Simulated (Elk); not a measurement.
# Optical spectrum of CaS (Oldhamite), level by level

Settings are changed, step by step, from a base run on CaS (Oldhamite). The cell comes from an older database entry, whose edges can differ from later determinations, mostly by under a per cent.

Main program and level: Elk 11.2.3 (patched build); DFT, PBE, all-electron APW+lo, Dirac cores, scalar-relativistic bands, independent-particle optical response without local fields.

The database entry behind the starting cell differs from later determinations by our own check (0.1 to 0.3 % short, probably kX units), so it need not match the best structure at ambient conditions.

## Step 1: The starting structure

The structure is cubic, space group Fm-3m (No. 225). The conventional cell has a = 5.686 Å, b = 5.686 Å, c = 5.686 Å, α = 90.00°, β = 90.00°, γ = 90.00°. Ca has 6 S at 2.84 Å nearest. S has 6 Ca at 2.84 Å nearest. Farther neighbours and most contacts between anions are not listed.

## Step 2: Ground state

The self-consistent density comes first; it also tells whether there is a gap, which decides the occupations and the need for a Drude term.

This step: DFT, PBE, all-electron APW+lo, Dirac cores, scalar-relativistic bands, ground state (Elk 11.2.3 (patched build)).

elk.in reads:

```
tasks
  0
  120

xctype
  20

nempty
  14

lorbcnd
  .true.

rgkmax
  7.0

swidth
  0.0018375

maxscl
  100

epsengy
  1e-05

sppath
  './'

avec
  0.000000000000 5.372491372311 5.372491372311
  5.372491372311 0.000000000000 5.372491372311
  5.372491372311 5.372491372311 0.000000000000

atoms
  2
  'Ca.in'
  1
  0.000000000000 0.000000000000 0.000000000000   0.000 0.000 0.000
  'S.in'
  1
  0.500000000000 0.500000000000 0.500000000000   0.000 0.000 0.000

ngridk
  11 11 11
```

Command:

```bash
$ OMP_NUM_THREADS=4 elk
```

Numbers of over 12 decimals in the logs are rounded to 6 here.

What it wrote:

```text
┌─────────────────────────┐
│ Elk code version 11.2.3 │
└─────────────────────────┘

All units are atomic (Hartree, Bohr, etc.)

┌─────────────────────────────────────────────────┐
│ Ground-state run starting from atomic densities │
└─────────────────────────────────────────────────┘

Lattice vectors :
   0.000000000       5.372491372       5.372491372
   5.372491372       0.000000000       5.372491372
   5.372491372       5.372491372       0.000000000

Reciprocal lattice vectors :
 -0.5847552720      0.5847552720      0.5847552720
[...]
Charges :
 core                        :    20.00000000
 valence                     :    16.00000000
 interstitial                :    3.227778978
 muffin-tins (core leakage)
  species : 1 (Ca)
   atom 1                    :    18.18207978     ( -0.1987691043E-06)
  species : 2 (S)
   atom 1                    :    14.59014125     (  0.7074680609E-04)
 total in muffin-tins        :    32.77222102
 total calculated charge     :    35.99998841
 total charge                :    36.00000000
 error                       :   0.1158886700E-04

┌──────────────────────────────┐
│ Self-consistent loop stopped │
└──────────────────────────────┘

Wrote STATE.OUT
[key lines of the parts left out:]
total energy                :     -1079.7521277524
```

Wall time 11 s (4 threads of Arm Neoverse V1, shared host); peak memory 0.08 GiB.

Read-outs, printed or worked out from the files:

- total energy: -1080 Ha
- Fermi energy: 4.522 eV
- DOS at the Fermi level: 2.00e-9 states/eV/cell
- gap on the k-mesh: 2.427 eV
- direct gap on the mesh: 3.223 eV

There is a gap, 2.43 eV on this mesh (points off the mesh can give less), so no carriers' term is needed.

## Step 3: Independent particles

The spectrum is a sum over vertical transitions between filled and empty bands at the fixed density, so many empty bands are needed.

This step: DFT, PBE, all-electron APW+lo, Dirac cores, scalar-relativistic bands, independent-particle optical response without local fields (Elk 11.2.3 (patched build)).

elk.in: that of step 2 with these lines changed.

```diff
@@ -1,4 +1,6 @@
 tasks
-  0
-  120
+  121
+
+optcomp
+  1 1
 
@@ -17,9 +19,7 @@
 swidth
-  0.0018375
+  0.0055124
 
-maxscl
-  100
-
-epsengy
-  1e-05
+wplot
+  400 100 0
+  0.0 0.80849
```

Command:

```bash
$ OMP_NUM_THREADS=4 elk
```

What it wrote:

```text
┌─────────────────────────────────┐
│ Elk code version 11.2.3 started │
└─────────────────────────────────┘

Info(readinput): the functional depends on the density's gradient
 muffin-tin radial points multiplied by    2.00000
 (not where nrmtscf is given)

┌────────────────────┐
│ Current task : 121 │
└────────────────────┘

Info(dielectric):
 dielectric tensor written to EPSILON_ij.OUT
 optical conductivity written to SIGMA_ij.OUT
 for components
  i = 1, j = 1

┌──────────────────┐
│ Elk code stopped │
└──────────────────┘
```

Wall time 1.7 s (4 threads); peak memory 0.03 GiB; 6.6 s of CPU time.

Read-outs, printed or worked out from the files:

```
electronic dielectric constant ε∞, mean over x, y and z (by symmetry where fewer were run) : 5.169
main peak of Im epsilon, first axis                                                        : 6.060 eV
centre of weight of the strongest loss peak in the window                                  : 16.56 eV
```

The Im ε, E ∥ x has structure finer than the step of the table below, so its rows give means over 1 eV, whole bins alone (the curve runs from 0 to 21.9 eV). Peaks (eV: height): 5.3: 6.67, 6.1: 8.09, 6.9: 7.05, 7.8: 6.64.

Values under the direct gap are tails of Lorentzian lines. Im ε, E ∥ x against photon energy; means over each step:

photon energy (eV), Im ε, E ∥ x and a bar:
```
        1       0.04 
        2       0.12 
        3       0.85 ####
        4       3.88 ##################
        5       5.82 ###########################
        6       6.53 ##############################
        7       6.37 #############################
        8       5.50 #########################
        9       3.34 ###############
       10       1.87 ########
       11       1.21 #####
       12       1.46 #######
       13       1.04 #####
       14       0.69 ###
       15       0.83 ####
       16       0.48 ##
       17       0.41 ##
       18       0.27 #
       19       0.19 #
       20       0.13 
       21       0.11
```

## Step 4: RPA with local fields

Local fields let the induced charge screen the field inside the cell, which as a rule lowers ε, most along directions where the density is uneven.

This step: DFT, PBE, all-electron APW+lo, Dirac cores, scalar-relativistic bands, RPA, optical limit (Elk 11.2.3 (patched build)).

elk.in: that of step 3 with these lines changed.

```diff
@@ -1,3 +1,9 @@
 tasks
-  121
+  320
+
+fxctype
+  1
+
+gmaxrf
+  2.2
```

Command:

```bash
$ OMP_NUM_THREADS=4 elk
```

What it wrote:

```text
┌─────────────────────────────────┐
│ Elk code version 11.2.3 started │
└─────────────────────────────────┘

Info(readinput): the functional depends on the density's gradient
 muffin-tin radial points multiplied by    2.00000
 (not where nrmtscf is given)

┌────────────────────┐
│ Current task : 320 │
└────────────────────┘

Info(tddftlr):
 Dielectric tensor written to EPSILON_TDDFT_ij.OUT
 Inverse written to EPSINV_TDDFT_ij.OUT
 Macroscopic part written to EPSM_TDDFT_ij.OUT
 for components
  i = 1, j = 1

 Faraday angle parameters Δδ and Δβ written to FARADAY.OUT
 MOKE Kerr angle written to KERR_TDDFT.OUT
 Magnetic linear dichroism (MLD) spectrum written to MLD.OUT

 Note that the q-vector is zero and therefore the head of the
 tensor is a 3 × 3 matrix and the wings are 3 × ngrf matrices

┌──────────────────┐
│ Elk code stopped │
└──────────────────┘
```

Wall time 4.2 min (4 threads); peak memory 0.14 GiB.

Read-outs, printed or worked out from the files:

* electronic dielectric constant ε∞, mean over x, y and z (by symmetry where fewer were run): 4.442
* main peak of Im epsilon, first axis: 6.095 eV
* centre of weight of the strongest loss peak in the window: 14.82 eV

The runs together. Table of Im ε by photon energy; read off at these points:

| photon energy (eV) | base run | RPA with local fields |
| --- | --- | --- |
| 0.00 | 0 | - |
| 0.50 | 0.0195 | 0.0151 |
| 1.00 | 0.0419 | 0.0322 |
| 1.50 | 0.0714 | 0.0547 |
| 2.00 | 0.117 | 0.0893 |
| 2.50 | 0.209 | 0.158 |
| 3.00 | 0.563 | 0.416 |
| 3.50 | 2.40 | 1.72 |
| 4.00 | 4.09 | 2.94 |
| 4.50 | 5.12 | 3.83 |
| 5.00 | 5.72 | 4.51 |
| 5.34 | 6.67 | 5.16 |
| 5.50 | 6.14 | 4.95 |
| 6.00 | 7.82 | 5.80 |
| 6.11 | 7.93 | 6.17 |
| 6.50 | 5.64 | 4.56 |
| 6.93 | 7.05 | 5.24 |
| 7.00 | 7.03 | 5.32 |
| 7.15 | 6.94 | 5.51 |
| 7.50 | 5.55 | 4.36 |
| 7.76 | 6.62 | 5.27 |
| 8.00 | 5.71 | 5.02 |
| 8.50 | 4.06 | 3.85 |
| 9.00 | 3.56 | 3.70 |
| 9.50 | 2.59 | 2.57 |
| 10.00 | 1.69 | 2.26 |
| 10.50 | 1.19 | 1.33 |
| 11.00 | 1.20 | 1.34 |
| 11.50 | 1.14 | 1.09 |
| 12.00 | 1.62 | 1.19 |
| 12.50 | 1.57 | 1.45 |
| 13.00 | 0.928 | 1.13 |
| 13.50 | 0.788 | 0.848 |
| 14.00 | 0.718 | 0.725 |
| 14.50 | 0.762 | 0.505 |
| 15.00 | 0.964 | 0.676 |
| 15.50 | 0.600 | 0.709 |
| 16.00 | 0.443 | 0.462 |
| 16.50 | 0.416 | 0.572 |
| 17.00 | 0.382 | 0.506 |
| 17.50 | 0.445 | 0.567 |
| 18.00 | 0.232 | 0.734 |
| 18.50 | 0.158 | 0.518 |
| 19.00 | 0.206 | 0.450 |
| 19.50 | 0.140 | 0.445 |
| 20.00 | 0.138 | 0.364 |
| 20.50 | 0.139 | 0.337 |
| 21.00 | 0.110 | 0.329 |
| 21.50 | 0.102 | 0.284 |

ε∞ goes from 5.17 to 4.44, the main peak goes from 6.06 to 6.10 eV and the centre of weight of the strongest loss peak goes from 16.6 to 14.8 eV, at 20 times the base run's time with the bands' step included (this step alone took 4.2 min, against 1.7 s).

## Step 5: ALDA kernel

The adiabatic LDA kernel adds short-range exchange and correlation to the response; in crystals it binds no excitons.

This step: DFT, PBE, all-electron APW+lo, Dirac cores, scalar-relativistic bands, linear-response TDDFT with the ALDA kernel, optical limit (Elk 11.2.3 (patched build)).

elk.in: that of step 4 with these lines changed.

```diff
@@ -4,3 +4,3 @@
 fxctype
-  1
+  3
```

Command:

```bash
$ OMP_NUM_THREADS=4 elk
```

What it wrote:

```text
┌─────────────────────────────────┐
│ Elk code version 11.2.3 started │
└─────────────────────────────────┘

Info(readinput): the functional depends on the density's gradient
 muffin-tin radial points multiplied by    2.00000
 (not where nrmtscf is given)

┌────────────────────┐
│ Current task : 320 │
└────────────────────┘

Info(tddftlr):
 Dielectric tensor written to EPSILON_TDDFT_ij.OUT
 Inverse written to EPSINV_TDDFT_ij.OUT
 Macroscopic part written to EPSM_TDDFT_ij.OUT
 for components
  i = 1, j = 1

 Faraday angle parameters Δδ and Δβ written to FARADAY.OUT
 MOKE Kerr angle written to KERR_TDDFT.OUT
 Magnetic linear dichroism (MLD) spectrum written to MLD.OUT

 Note that the q-vector is zero and therefore the head of the
 tensor is a 3 × 3 matrix and the wings are 3 × ngrf matrices

┌──────────────────┐
│ Elk code stopped │
└──────────────────┘
```

The job ended after 4.3 min (4 threads; peak memory 0.14 GiB).

This step gave:

- electronic dielectric constant ε∞, mean over x, y and z (by symmetry where fewer were run): 4.754
- main peak of Im epsilon, first axis: 6.066 eV
- centre of weight of the strongest loss peak in the window: 16.13 eV

The Im ε has structure finer than the step of the table below, so its rows give means over 0.5 eV, whole bins alone (the curve runs from 0.0550 to 21.9 eV). Peaks (eV: height): RPA with local fields 5.39: 5.21, 6.11: 6.18, 7.15: 5.51, 7.81: 5.35; ALDA kernel 5.39: 5.88, 6.05: 7.08, 7.15: 6.20, 7.76: 5.92.

The runs together. Im ε against photon energy; means over each step:

| photon energy (eV) | RPA with local fields | ALDA kernel |
| --- | --- | --- |
| 0.5 | 0.0152 | 0.0171 |
| 1.0 | 0.0325 | 0.0366 |
| 1.5 | 0.0552 | 0.0622 |
| 2.0 | 0.0905 | 0.102 |
| 2.5 | 0.163 | 0.184 |
| 3.0 | 0.488 | 0.552 |
| 3.5 | 1.68 | 1.90 |
| 4.0 | 2.87 | 3.27 |
| 4.5 | 3.83 | 4.38 |
| 5.0 | 4.46 | 5.10 |
| 5.5 | 4.81 | 5.46 |
| 6.0 | 5.37 | 6.23 |
| 6.5 | 4.87 | 5.51 |
| 7.0 | 5.25 | 6.02 |
| 7.5 | 4.67 | 5.27 |
| 8.0 | 5.03 | 5.34 |
| 8.5 | 3.88 | 3.96 |
| 9.0 | 3.53 | 3.46 |
| 9.5 | 2.67 | 2.54 |
| 10.0 | 2.26 | 1.92 |
| 10.5 | 1.38 | 1.20 |
| 11.0 | 1.30 | 1.16 |
| 11.5 | 1.10 | 1.04 |
| 12.0 | 1.20 | 1.26 |
| 12.5 | 1.46 | 1.47 |
| 13.0 | 1.16 | 1.09 |
| 13.5 | 0.850 | 0.826 |
| 14.0 | 0.694 | 0.680 |
| 14.5 | 0.527 | 0.581 |
| 15.0 | 0.682 | 0.793 |
| 15.5 | 0.704 | 0.730 |
| 16.0 | 0.508 | 0.515 |
| 16.5 | 0.551 | 0.560 |
| 17.0 | 0.503 | 0.531 |
| 17.5 | 0.584 | 0.629 |
| 18.0 | 0.719 | 0.683 |
| 18.5 | 0.542 | 0.477 |
| 19.0 | 0.456 | 0.416 |
| 19.5 | 0.448 | 0.358 |
| 20.0 | 0.353 | 0.312 |
| 20.5 | 0.334 | 0.297 |
| 21.0 | 0.329 | 0.296 |
| 21.5 | 0.283 | 0.254 |

Against “RPA with local fields”: ε∞ goes from 4.44 to 4.75, the main peak goes from 6.10 to 6.07 eV and the centre of weight of the strongest loss peak goes from 14.8 to 16.1 eV, at about the same cost with the bands' step included (this step alone took 4.3 min, against 4.2 min).

## Step 6: Cost and result

Times include the step that made the bands; memory is that of the last step alone.

Times are for 4 threads of Arm Neoverse V1, shared host. The runs compared:

| no. | run | electronic dielectric constant ε∞, mean over x, y and z (by symmetry where fewer were run) | centre of weight of the strongest loss peak in the window (eV) | main peak of Im epsilon, first axis (eV) | time | memory (GiB) |
| --- | --- | --- | --- | --- | --- | --- |
| 1 | independent particles | 5.169 | 16.56 | 6.060 | 13 s | 0.03 |
| 2 | RPA with local fields | 4.442 | 14.82 | 6.095 | 4.3 min | 0.14 |
| 3 | ALDA kernel | 4.754 | 16.13 | 6.066 | 4.5 min | 0.14 |

## Step 7: Summary of results

```json
{
 "electronic dielectric constant ε∞, mean over x, y and z (by symmetry where fewer were run) (independent particles)": "5.17",
 "main peak of Im epsilon, first axis": "6.06 eV",
 "centre of weight of the strongest loss peak in the window, first axis": "16.6 eV"
}
```

ε∞ moves most in “RPA with local fields” (-14 %) and “ALDA kernel, local fields included” (-8 %). On the mesh the gap is 2.43 eV and the least direct gap 3.22 eV, so on this mesh the band edges lie at different points. Across the runs of step 6 the electronic dielectric constant ε∞, mean over x, y and z (by symmetry where fewer were run) runs from 4.44 (RPA with local fields) to 5.17 (independent particles), while the wall time spans a factor of 21. In the base spectrum excitons and phonon-assisted transitions are missing, and so are local fields; PBE gaps are as a rule too small, which pulls the onset down and ε∞ up. The sum runs over mesh points, so small or evenly spaced maxima can still be ripples of the mesh.

[Machine, clock and banner lines and Python warnings are left out of the logs.]

[Logs are printed without paths, hosts, clocks, repeated set-up lines and the standing remarks that a program may print on its own settings, such as how far it seeks lower states.]

[Hosts, paths, dates, database ids (printed as entryN), source tags and the programs' standing remarks are cut or masked in the printed files.]
